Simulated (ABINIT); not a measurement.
# H (I4/mmm): Bethe-Salpeter spectra with ABINIT, part 2 of 3

Aim: the absorption spectrum of H (I4/mmm) with electron-hole interaction, and what each part of the kernel does.

ABINIT 10.8.3.22 (patched build); PBEsol and many-body steps on it, plane waves. Known limits of the many-body steps: not at the basis limit; bindings not settled in the k mesh.

So far. Step 5 (Excitons): The lowest state lies at 12.401 eV, 3.557 eV under the direct gap. Step 6 (Triplet (no exchange term)): The lowest triplet lies at 11.351 eV; without spin-orbit coupling triplets are dark, so no spectrum is read.

### 7. Beyond Tamm-Dancoff

Level of this step: Bethe-Salpeter equation on PBEsol with a scissors shift, plane waves, norm-conserving pseudopotentials (ABINIT).

Contents of run.abi:

```
acell 3*1.0 Angstrom
rprim 
  -2.159025810000 2.159025810000 1.853359060000
  2.159025810000 -2.159025810000 1.853359060000
  2.159025810000 2.159025810000 -1.853359060000
ntypat 1
znucl 1
natom 2
typat 1 1
xred 
  0.899945560000 0.899945560000 0.000000000000
  0.100054440000 0.100054440000 0.000000000000
pp_dirpath "pseudos"
pseudos "H.upf"
ecut 32
ngkpt 6 6 6
nshiftk 1
shiftk 0 0 0
kptopt 1
chksymbreak 0
istwfk *1
occopt 1
irdwfk 1
optdriver 99
bs_calctype 1
mbpt_sciss 6.301 eV
bs_loband 1
nband 3
bs_exchange_term 1
bs_coulomb_term 11
bs_coupling 1
bs_algorithm 1
bs_freq_mesh 0 20 0.1 eV
zcut 0.15 eV
ecuteps 3.6
ecutwfn 16
inclvkb 2
irdscr 1
indata_prefix "in"
outdata_prefix "out"
tmpdata_prefix "tmp"
```

Launch:

```sh
$ abinit run.abi > log
```

Numbers of over 12 decimals in the logs are rounded to 6 here.

Log:

```text
.Version 10.8.3.22 of ABINIT. v10.8.2 released Aug 2026.

 Symmetries : space group I4/m m m (#139); Bravais tI (body-center tetrag.)
[... echo of the input left out ...]
== DATASET  1 ==================================================================
-   mpi_nproc: 1, omp_nthreads: -1 (-1 if OMP is not activated)

--- !DatasetInfo
iteration_state: {dtset: 1, }
dimensions: {natom: 2, nkpt: 30, mband: 3, nsppol: 1, nspinor: 1, nspden: 1, mpw: 758, }
cutoff_energies: {ecut:  16.0, pawecutdg:  -1.0, }
electrons: {nelect:   2.00000000E+00, charge:   0.00000000E+00, occopt:   1.00000000E+00, tsmear:   1.00000000E-02, }

 Exciton: Calculation of dielectric properties by solving the Bethe-Salpeter equation
 in frequency domain and reciprocal space on a transitions basis set.
 Based on a program developed by L. Reining, V. Olevano, F. Sottile,
 S. Albrecht, and G. Onida. Incorporated in ABINIT by M. Giantomassi.

.Using double precision arithmetic ; gwpc =  8

[... cell and pseudopotentials left out ...]
--------------------------------------------------------------------------------

 ==== K-mesh for the wavefunctions ====
 Number of points in the irreducible wedge :    30
[... list of points left out ...]
 Together with 16 symmetry operations and time-reversal symmetry
 yields   216 points in the full Brillouin Zone.

 ==== Q-mesh for the screening function ====
 Number of points in the irreducible wedge :    30
[... list of points left out ...]
 Together with 16 symmetry operations and time-reversal symmetry
 yields   216 points in the full Brillouin Zone.

 vcoul_init : cutoff-mode = AUXILIARY_FUNCTION
 q-points for optical limit:   1
     1)      0.000010    0.000020    0.000030
 setmesh: FFT mesh size selected  =    15x   15x   15
[...]
q = (  0.000000  0.000000  0.918315) [r.l.u.]
 q = ( -0.649347  0.649347  0.649347) [r.l.u.]
 q = (  0.649347 -0.649347  0.649347) [r.l.u.]
 q = (  0.557415  0.557415 -0.557415) [r.l.u.]
 Number of electrons calculated from density =    1.9996; Expected =    2.0000
 average of density, n =  0.008575
 r_s =    3.0308
 omega_plasma =    8.9324 [eV]

. Writing resonant excitonic Hamiltonian on file out_BSR; file size=   0.00 [Gb].
. Writing coupling excitonic Hamiltonian on file out_BSC; file size=   0.00 [Gb].
. Direct diagonalization of the full excitonic Hamiltonian, Matrix size= 864
. Using LAPACK sequential version to solve FHv = ev with H positive definite.
 First excitonic eigenvalue:   12.40 [eV].
 Last  excitonic eigenvalue:   22.80 [eV].

 GW  direct gap      15.96  0.00 [eV]
 EXC direct gap      12.40  0.00 [eV]
 EXC binding energy   3.56  0.00 [eV]

 Excitonic eigenvalues up to the GW energy gap [eV]
433 ( 12.40  0.00)
434 ( 13.54  0.00)
435 ( 13.63  0.00)
[...]
575 ( 15.92  0.00)
576 ( 15.96  0.00)

 Macroscopic dielectric function:
 omega [eV] <KS_RPA_nlf>  <GW_RPA_nlf>  <BSE>
   0.0000   1.3073   0.0000   1.1974   0.0000   1.2226  -0.0000
   0.1000   1.3073   0.0001   1.1974   0.0000   1.2226   0.0000
   0.2000   1.3074   0.0001   1.1974   0.0000   1.2226   0.0001
[...]
0.8000   1.3089   0.0006   1.1978   0.0002   1.2233   0.0003
   0.9000   1.3093   0.0007   1.1979   0.0002   1.2234   0.0003

 Writing KS-RPA macroscopic dielectric function without local fields to file: out_RPA_NLF_MDF
 Writing GW-RPA macroscopic dielectric function without local fields to file: out_GW_NLF_MDF
 Writing EXC Macroscopic dielectric function to file: out_EXC_MDF

== END DATASET(S) ==============================================================
================================================================================

 -outvars: echo values of variables after computation  --------
           etotal      0.0000000000E+00
            nband           3
             nkpt          30
          spgroup         139
 [... the other variables as echoed above ...]

 Calculation completed.
```

The job ended after 13 s (1 MPI rank of Intel Xeon 6975P-C (Granite Rapids), shared host; peak memory 0.09 GiB).

Numbers from this step:

```
direct gap of the transition levels              : 15.96 eV
transitions in the window                        : 432
lowest state                                     : 12.4 eV
binding of the lowest state below the direct gap : 3.558 eV
Coulomb term of one mesh cell                    : 1.627 eV
```

The lowest state lies at 12.400 eV, 3.558 eV under the direct gap.

The ε₂ has structure finer than the step of the table below, so its rows give means over 0.5 eV, whole bins alone (the curve runs from 0 to 20 eV). Peaks (eV: height): BSE 12.40: 1.90, 13.70: 1.06, 14.30: 1.30, 15.00: 1.50, 17.70: 0.670; no electron-hole interaction 16.60: 2.31, 17.60: 1.67, 19.40: 0.883; Kohn-Sham, no shift 10.30: 2.31, 11.30: 1.67, 13.10: 0.882.

Mean over the three Cartesian directions of q; broadening 0.15 eV; transition window only. Limits: finite bands, cutoff and mesh. Table of ε₂ by photon energy; means over each step:

```csv
photon energy (eV),BSE,no electron-hole interaction,"Kohn-Sham, no shift"
0.5,1.6e-4,9.5e-5,3.6e-4
1.0,3.1e-4,1.8e-4,7.4e-4
1.5,4.7e-4,3.0e-4,0.00112
2.0,6.4e-4,3.8e-4,0.00156
2.5,8.1e-4,4.8e-4,0.00201
3.0,0.00101,6.0e-4,0.00254
3.5,0.00121,7.1e-4,0.00314
4.0,0.00145,8.2e-4,0.00388
4.5,0.00171,9.6e-4,0.00475
5.0,0.00201,0.00110,0.00583
5.5,0.00235,0.00126,0.00723
6.0,0.00275,0.00144,0.00910
6.5,0.00324,0.00163,0.0117
7.0,0.00383,0.00185,0.0154
7.5,0.00456,0.00211,0.0213
8.0,0.00549,0.00241,0.0314
8.5,0.00672,0.00274,0.0518
9.0,0.00843,0.00314,0.109
9.5,0.0108,0.00362,0.497
10.0,0.0146,0.00421,1.60
10.5,0.0210,0.00491,1.78
11.0,0.0341,0.00581,1.37
11.5,0.0719,0.00697,1.22
12.0,0.362,0.00850,0.552
12.5,1.10,0.0106,0.460
13.0,0.235,0.0135,0.673
13.5,0.635,0.0179,0.610
14.0,0.930,0.0251,0.356
14.5,1.09,0.0381,0.301
15.0,1.25,0.0671,0.331
15.5,0.918,0.174,0.195
16.0,0.617,0.958,0.123
16.5,0.346,1.87,0.124
17.0,0.360,1.54,0.0826
17.5,0.484,1.39,0.0225
18.0,0.524,0.900,0.0180
18.5,0.424,0.427,0.00981
19.0,0.220,0.509,0.00663
19.5,0.163,0.738,0.00531
```

### 8. RPA with local fields (no direct term)

Changes to run.abi since step 7:

```diff
@@ -27,8 +27,8 @@
 bs_loband 1
-nband 3
+nband 4
 bs_exchange_term 1
-bs_coulomb_term 11
-bs_coupling 1
-bs_algorithm 1
-bs_freq_mesh 0 20 0.1 eV
+bs_coulomb_term 0
+bs_coupling 0
+bs_algorithm 2
+bs_freq_mesh 0 22 0.1 eV
 zcut 0.15 eV
@@ -38,2 +38,4 @@
 irdscr 1
+bs_haydock_niter 300
+bs_haydock_tol -0.02 0
 indata_prefix "in"
```

Launch:

```sh
$ abinit run.abi > log
```

Log:

```text
.Version 10.8.3.22 of ABINIT. v10.8.2 released Aug 2026.

 Symmetries : space group I4/m m m (#139); Bravais tI (body-center tetrag.)
[... echo of the input left out ...]
== DATASET  1 ==================================================================
-   mpi_nproc: 1, omp_nthreads: -1 (-1 if OMP is not activated)

--- !DatasetInfo
iteration_state: {dtset: 1, }
dimensions: {natom: 2, nkpt: 30, mband: 4, nsppol: 1, nspinor: 1, nspden: 1, mpw: 758, }
cutoff_energies: {ecut:  16.0, pawecutdg:  -1.0, }
[...]
0.1000   1.3554   0.0001   1.2316   0.0000   1.2114   0.0000
   0.2000   1.3555   0.0002   1.2317   0.0000   1.2114   0.0000
[...]
0.8000   1.3571   0.0006   1.2321   0.0002   1.2117   0.0001
   0.9000   1.3575   0.0007   1.2322   0.0002   1.2118   0.0001

== END DATASET(S) ==============================================================
================================================================================

 -outvars: echo values of variables after computation  --------
           etotal      0.0000000000E+00
            nband           4
             nkpt          30
          spgroup         139
 [... the other variables as echoed above ...]

 Calculation completed.
```

It took 1.2 s on 1 MPI rank; peak memory 0.07 GiB.

This step gave:

| Property | Result |
| --- | --- |
| direct gap of the transition levels | 15.96 eV |
| transitions in the window | 648 |

### 9. Model screening

Changes to run.abi since step 8:

```diff
@@ -29,3 +29,3 @@
 bs_exchange_term 1
-bs_coulomb_term 0
+bs_coulomb_term 21
 bs_coupling 0
@@ -37,3 +37,4 @@
 inclvkb 2
-irdscr 1
+mdf_epsinf 1.29
+irdden 1
 bs_haydock_niter 300
```

Launch:

```sh
$ abinit run.abi > log
```

Log:

```text
.Version 10.8.3.22 of ABINIT. v10.8.2 released Aug 2026.

 Symmetries : space group I4/m m m (#139); Bravais tI (body-center tetrag.)
[... echo of the input left out ...]
== DATASET  1 ==================================================================
-   mpi_nproc: 1, omp_nthreads: -1 (-1 if OMP is not activated)

--- !DatasetInfo
iteration_state: {dtset: 1, }
dimensions: {natom: 2, nkpt: 30, mband: 4, nsppol: 1, nspinor: 1, nspden: 1, mpw: 758, }
cutoff_energies: {ecut:  16.0, pawecutdg:  -1.0, }
[...]
0.1000   1.3554   0.0001   1.2316   0.0000   1.2783   0.0000
   0.2000   1.3555   0.0002   1.2317   0.0000   1.2783   0.0001
[...]
0.8000   1.3571   0.0006   1.2321   0.0002   1.2791   0.0003
   0.9000   1.3575   0.0007   1.2322   0.0002   1.2793   0.0003

== END DATASET(S) ==============================================================
================================================================================

 -outvars: echo values of variables after computation  --------
           etotal      0.0000000000E+00
            nband           4
             nkpt          30
          spgroup         139
 [... the other variables as echoed above ...]

 Calculation completed.
```

Run time: 15 s. Hardware: 1 MPI rank; peak memory 0.07 GiB.

This step gave:

* direct gap of the transition levels: 15.96 eV
* transitions in the window: 648
* Coulomb term of one mesh cell: 1.627 eV

The ε₂ has structure finer than the step of the table below, so its rows give means over 1 eV, whole bins alone (the curve runs from 0 to 21.9 eV). Peaks (eV: height): BSE 12.5: 2.20, 13.7: 1.33, 14.3: 1.46, 15.0: 1.59, 17.7: 0.804; no electron-hole interaction 16.6: 2.32, 17.6: 1.68, 19.4: 0.946; Kohn-Sham, no shift 10.3: 2.31, 11.3: 1.68, 13.1: 0.945, 15.5: 0.791.

Mean over the three Cartesian directions of q; broadening 0.15 eV; transition window only. Limits: finite bands, cutoff and mesh; exciton not shown settled in the k mesh. Table of ε₂ by photon energy; means over each step:

```csv
photon energy (eV),BSE,no electron-hole interaction,"Kohn-Sham, no shift"
1,3.8e-4,2.2e-4,8.0e-4
2,7.7e-4,4.3e-4,0.00167
3,0.00121,6.6e-4,0.00275
4,0.00175,9.3e-4,0.00415
5,0.00241,0.00122,0.00625
6,0.00331,0.00159,0.00970
7,0.00457,0.00205,0.0164
8,0.00652,0.00264,0.0335
9,0.00990,0.00344,0.136
10,0.0169,0.00458,1.49
11,0.0387,0.00630,1.45
12,0.470,0.00912,0.627
13,0.688,0.0144,0.691
14,1.16,0.0267,0.615
15,1.20,0.0752,0.477
16,0.676,0.951,0.487
17,0.530,1.61,0.241
18,0.705,0.956,0.155
19,0.380,0.576,0.0516
20,0.307,0.701,0.0207
21,0.143,0.454,0.0103
```

### 10. Empty states on the mesh, 6×6×6 mesh, 15 bands

This step: DFT, PBEsol, plane waves, norm-conserving pseudopotentials.

Contents of run.abi:

```
acell 3*1.0 Angstrom
rprim 
  -2.159025810000 2.159025810000 1.853359060000
  2.159025810000 -2.159025810000 1.853359060000
  2.159025810000 2.159025810000 -1.853359060000
ntypat 1
znucl 1
natom 2
typat 1 1
xred 
  0.899945560000 0.899945560000 0.000000000000
  0.100054440000 0.100054440000 0.000000000000
pp_dirpath "pseudos"
pseudos "H.upf"
ecut 32
ngkpt 6 6 6
nshiftk 1
shiftk 0.11 0.21 0.31
kptopt 3
chksymbreak 0
iscf -2
irdden 1
istwfk *1
nband 15
nbdbuf 4
tolwfr 1e-09
nstep 60
prtvol 0
indata_prefix "in"
outdata_prefix "out"
tmpdata_prefix "tmp"
```

Launch:

```sh
$ abinit run.abi > log
```

Log:

```text
.Version 10.8.3.22 of ABINIT. v10.8.2 released Aug 2026.

 Symmetries : space group I4/m m m (#139); Bravais tI (body-center tetrag.)
[... echo of the input left out ...]
== DATASET  1 ==================================================================
-   mpi_nproc: 1, omp_nthreads: -1 (-1 if OMP is not activated)

--- !DatasetInfo
iteration_state: {dtset: 1, }
dimensions: {natom: 2, nkpt: 216, mband: 15, nsppol: 1, nspinor: 1, nspden: 1, mpw: 2031, }
cutoff_energies: {ecut:  32.0, pawecutdg:  -1.0, }
[...]
kpt#   1, nband= 15, wtk=  0.00463, kpt=  0.0183  0.0350  0.0517 (reduced coord)
  -0.36697    0.10184    0.25750    0.37174    0.39919    0.49950    0.50899    0.52014
   0.56799    0.59807    0.62164    0.64378    0.70513    0.91545    0.95295
 prteigrs : prtvol=0 or 1, do not print more k-points.

== END DATASET(S) ==============================================================
================================================================================

 -outvars: echo values of variables after computation  --------
            nband          15
             nkpt         216
          spgroup         139
 [... the other variables as echoed above ...]

 Calculation completed.
```

Elapsed: 41 s, on 1 MPI rank; peak memory 0.16 GiB.

This step gave:

```yaml
gap: 9.562 eV
k_of_the_valence_top: -0.4817, 0.3683, -0.4483
k_of_the_conduction_bottom: 0.0183, -0.465, 0.0517
least_direct_gap: 9.742 eV
k_points_computed: 216
lowest_point_of_the_top_converged_band_above_the_valence_top: 25.84 eV
```

On this mesh the gap is 9.562 eV.

### 11. Shifted k mesh (6×6×6)

This step: Bethe-Salpeter equation on PBEsol with a scissors shift, plane waves, norm-conserving pseudopotentials.

Changes to run.abi since step 10:

```diff
@@ -20,10 +20,23 @@
 chksymbreak 0
-iscf -2
+istwfk *1
+occopt 1
+irdwfk 1
+optdriver 99
+bs_calctype 1
+mbpt_sciss 6.301 eV
+bs_loband 1
+nband 4
+bs_exchange_term 1
+bs_coulomb_term 21
+bs_coupling 0
+bs_algorithm 2
+bs_freq_mesh 0 22 0.1 eV
+zcut 0.15 eV
+ecuteps 3
+ecutwfn 16
+inclvkb 2
+mdf_epsinf 1.29
 irdden 1
-istwfk *1
-nband 15
-nbdbuf 4
-tolwfr 1e-09
-nstep 60
-prtvol 0
+bs_haydock_niter 300
+bs_haydock_tol -0.02 0
 indata_prefix "in"
```

Launch:

```sh
$ abinit run.abi > log
```

Log:

```text
.Version 10.8.3.22 of ABINIT. v10.8.2 released Aug 2026.

 Symmetries : space group I4/m m m (#139); Bravais tI (body-center tetrag.)
[... echo of the input left out ...]
== DATASET  1 ==================================================================
-   mpi_nproc: 1, omp_nthreads: -1 (-1 if OMP is not activated)

--- !DatasetInfo
iteration_state: {dtset: 1, }
dimensions: {natom: 2, nkpt: 216, mband: 4, nsppol: 1, nspinor: 1, nspden: 1, mpw: 738, }
cutoff_energies: {ecut:  16.0, pawecutdg:  -1.0, }
[...]
0.1000   1.3556   0.0001   1.2318   0.0000   1.3374   0.0001
   0.2000   1.3557   0.0002   1.2318   0.0000   1.3375   0.0001
[...]
0.8000   1.3573   0.0006   1.2322   0.0002   1.3388   0.0005
   0.9000   1.3578   0.0007   1.2324   0.0002   1.3392   0.0006

== END DATASET(S) ==============================================================
================================================================================

 -outvars: echo values of variables after computation  --------
           etotal      0.0000000000E+00
            nband           4
             nkpt         216
          spgroup         139
 [... the other variables as echoed above ...]

 Calculation completed.
```

It took 16 s on 1 MPI rank; peak memory 0.13 GiB.

This step gave:

```yaml
direct_gap_of_the_transition_levels: 16.04 eV
transitions_in_the_window: 648
coulomb_term_of_one_mesh_cell: 1.627 eV
```

The ε₂ has structure finer than the step of the table below, so its rows give means over 1 eV, whole bins alone (the curve runs from 0 to 21.9 eV). Peaks (eV: height): BSE 11.4: 5.27, 12.5: 4.89; no electron-hole interaction 16.3: 2.08, 17.3: 1.85; Kohn-Sham, no shift 10.0: 2.08, 11.0: 1.85.

Mean over the three Cartesian directions of q; broadening 0.15 eV; transition window only. Limits: finite bands, cutoff and mesh; exciton not shown settled in the k mesh. The ε₂ by photon energy; means over each step:

```csv
photon energy (eV),BSE,no electron-hole interaction,"Kohn-Sham, no shift"
1,6.6e-4,2.2e-4,8.0e-4
2,0.00138,4.3e-4,0.00167
3,0.00221,6.6e-4,0.00274
4,0.00328,9.2e-4,0.00416
5,0.00475,0.00123,0.00626
6,0.00692,0.00159,0.00970
7,0.0105,0.00205,0.0164
8,0.0172,0.00264,0.0335
9,0.0327,0.00344,0.130
10,0.0892,0.00458,1.41
11,1.53,0.00629,1.52
12,1.87,0.00912,0.663
13,1.43,0.0144,0.653
14,0.312,0.0267,0.618
15,0.202,0.0744,0.524
16,0.279,1.03,0.413
17,0.260,1.63,0.328
18,0.163,0.823,0.114
19,0.125,0.611,0.0494
20,0.0838,0.656,0.0265
21,0.0623,0.568,0.00733
```

### 12. Empty states on the mesh, 8×8×8 mesh, 15 bands

This step: DFT, PBEsol, plane waves, norm-conserving pseudopotentials.

Contents of run.abi:

```
acell 3*1.0 Angstrom
rprim 
  -2.159025810000 2.159025810000 1.853359060000
  2.159025810000 -2.159025810000 1.853359060000
  2.159025810000 2.159025810000 -1.853359060000
ntypat 1
znucl 1
natom 2
typat 1 1
xred 
  0.899945560000 0.899945560000 0.000000000000
  0.100054440000 0.100054440000 0.000000000000
pp_dirpath "pseudos"
pseudos "H.upf"
ecut 32
ngkpt 8 8 8
nshiftk 1
shiftk 0.11 0.21 0.31
kptopt 3
chksymbreak 0
iscf -2
irdden 1
istwfk *1
nband 15
nbdbuf 4
tolwfr 1e-09
nstep 60
prtvol 0
indata_prefix "in"
outdata_prefix "out"
tmpdata_prefix "tmp"
```

Launch:

```sh
$ abinit run.abi > log
```

Log:

```text
.Version 10.8.3.22 of ABINIT. v10.8.2 released Aug 2026.

 Symmetries : space group I4/m m m (#139); Bravais tI (body-center tetrag.)
[... echo of the input left out ...]
== DATASET  1 ==================================================================
-   mpi_nproc: 1, omp_nthreads: -1 (-1 if OMP is not activated)

--- !DatasetInfo
iteration_state: {dtset: 1, }
dimensions: {natom: 2, nkpt: 512, mband: 15, nsppol: 1, nspinor: 1, nspden: 1, mpw: 2033, }
cutoff_energies: {ecut:  32.0, pawecutdg:  -1.0, }
[...]
kpt#   1, nband= 15, wtk=  0.00195, kpt=  0.0138  0.0263  0.0388 (reduced coord)
  -0.36777    0.10435    0.25875    0.38137    0.39912    0.50079    0.50445    0.53465
   0.56230    0.59574    0.62014    0.62542    0.68299    0.93577    0.97238
 prteigrs : prtvol=0 or 1, do not print more k-points.

== END DATASET(S) ==============================================================
================================================================================

 -outvars: echo values of variables after computation  --------
            nband          15
             nkpt         512
          spgroup         139
 [... the other variables as echoed above ...]

 Calculation completed.
```

Elapsed: 96 s, on 1 MPI rank; peak memory 0.3 GiB.

Numbers from this step:

| Item | Value |
| --- | --- |
| gap | 9.508 eV |
| k of the valence top | -0.3612, -0.4737, 0.4138 |
| k of the conduction bottom | -0.4862, 0.0263, -0.4612 |
| least direct gap | 9.705 eV |
| k points computed | 512 |
| lowest point of the top converged band, above the valence top | 25.79 eV |

On this mesh the gap is 9.508 eV.

### 13. Denser, shifted k mesh (8×8×8)

This step: Bethe-Salpeter equation on PBEsol with a scissors shift, plane waves, norm-conserving pseudopotentials.

Changes to run.abi since step 12:

```diff
@@ -20,10 +20,23 @@
 chksymbreak 0
-iscf -2
+istwfk *1
+occopt 1
+irdwfk 1
+optdriver 99
+bs_calctype 1
+mbpt_sciss 6.301 eV
+bs_loband 1
+nband 4
+bs_exchange_term 1
+bs_coulomb_term 21
+bs_coupling 0
+bs_algorithm 2
+bs_freq_mesh 0 22 0.1 eV
+zcut 0.15 eV
+ecuteps 3
+ecutwfn 16
+inclvkb 2
+mdf_epsinf 1.29
 irdden 1
-istwfk *1
-nband 15
-nbdbuf 4
-tolwfr 1e-09
-nstep 60
-prtvol 0
+bs_haydock_niter 300
+bs_haydock_tol -0.02 0
 indata_prefix "in"
```

Launch:

```sh
$ abinit run.abi > log
```

Log:

```text
.Version 10.8.3.22 of ABINIT. v10.8.2 released Aug 2026.

 Symmetries : space group I4/m m m (#139); Bravais tI (body-center tetrag.)
[... echo of the input left out ...]
== DATASET  1 ==================================================================
-   mpi_nproc: 1, omp_nthreads: -1 (-1 if OMP is not activated)

--- !DatasetInfo
iteration_state: {dtset: 1, }
dimensions: {natom: 2, nkpt: 512, mband: 4, nsppol: 1, nspinor: 1, nspden: 1, mpw: 740, }
cutoff_energies: {ecut:  16.0, pawecutdg:  -1.0, }
[...]
0.1000   1.3559   0.0001   1.2320   0.0000   1.3376   0.0001
   0.2000   1.3559   0.0002   1.2320   0.0000   1.3377   0.0001
[...]
0.8000   1.3575   0.0006   1.2324   0.0002   1.3390   0.0005
   0.9000   1.3580   0.0007   1.2325   0.0002   1.3394   0.0006

== END DATASET(S) ==============================================================
================================================================================

 -outvars: echo values of variables after computation  --------
           etotal      0.0000000000E+00
            nband           4
             nkpt         512
          spgroup         139
 [... the other variables as echoed above ...]

 Calculation completed.
```

Elapsed: 94 s, on 1 MPI rank; peak memory 0.24 GiB.

This step gave:

```yaml
direct_gap_of_the_transition_levels: 16.01 eV
transitions_in_the_window: 1536
coulomb_term_of_one_mesh_cell: 1.220 eV
```

[end of part 2 of 3]

[Paths, hosts, dates, memory and timing lines, banners, echoed tables and standing remarks are left out of the program output.]

[Logs are printed without paths, hosts, clocks, repeated set-up lines and the standing remarks that a program may print on its own settings, such as how far it seeks lower states.]

[Runs of the session that timed out or met a known fault of the program may be left out.]

[Hosts, paths, dates, database ids (printed as entryN), source tags and the programs' standing remarks are cut or masked in the printed files.]

[G0W0 gaps are taken among the corrected bands and points alone; a level outside them can change the order at an edge.]

[Where the unnamed code stands beside ABINIT at settings called matched, ABINIT's density can come from a denser mesh and the files from another edition; pairs whose starting gaps differed by over 0.03 eV were left out, so agreement reads better than it is.]
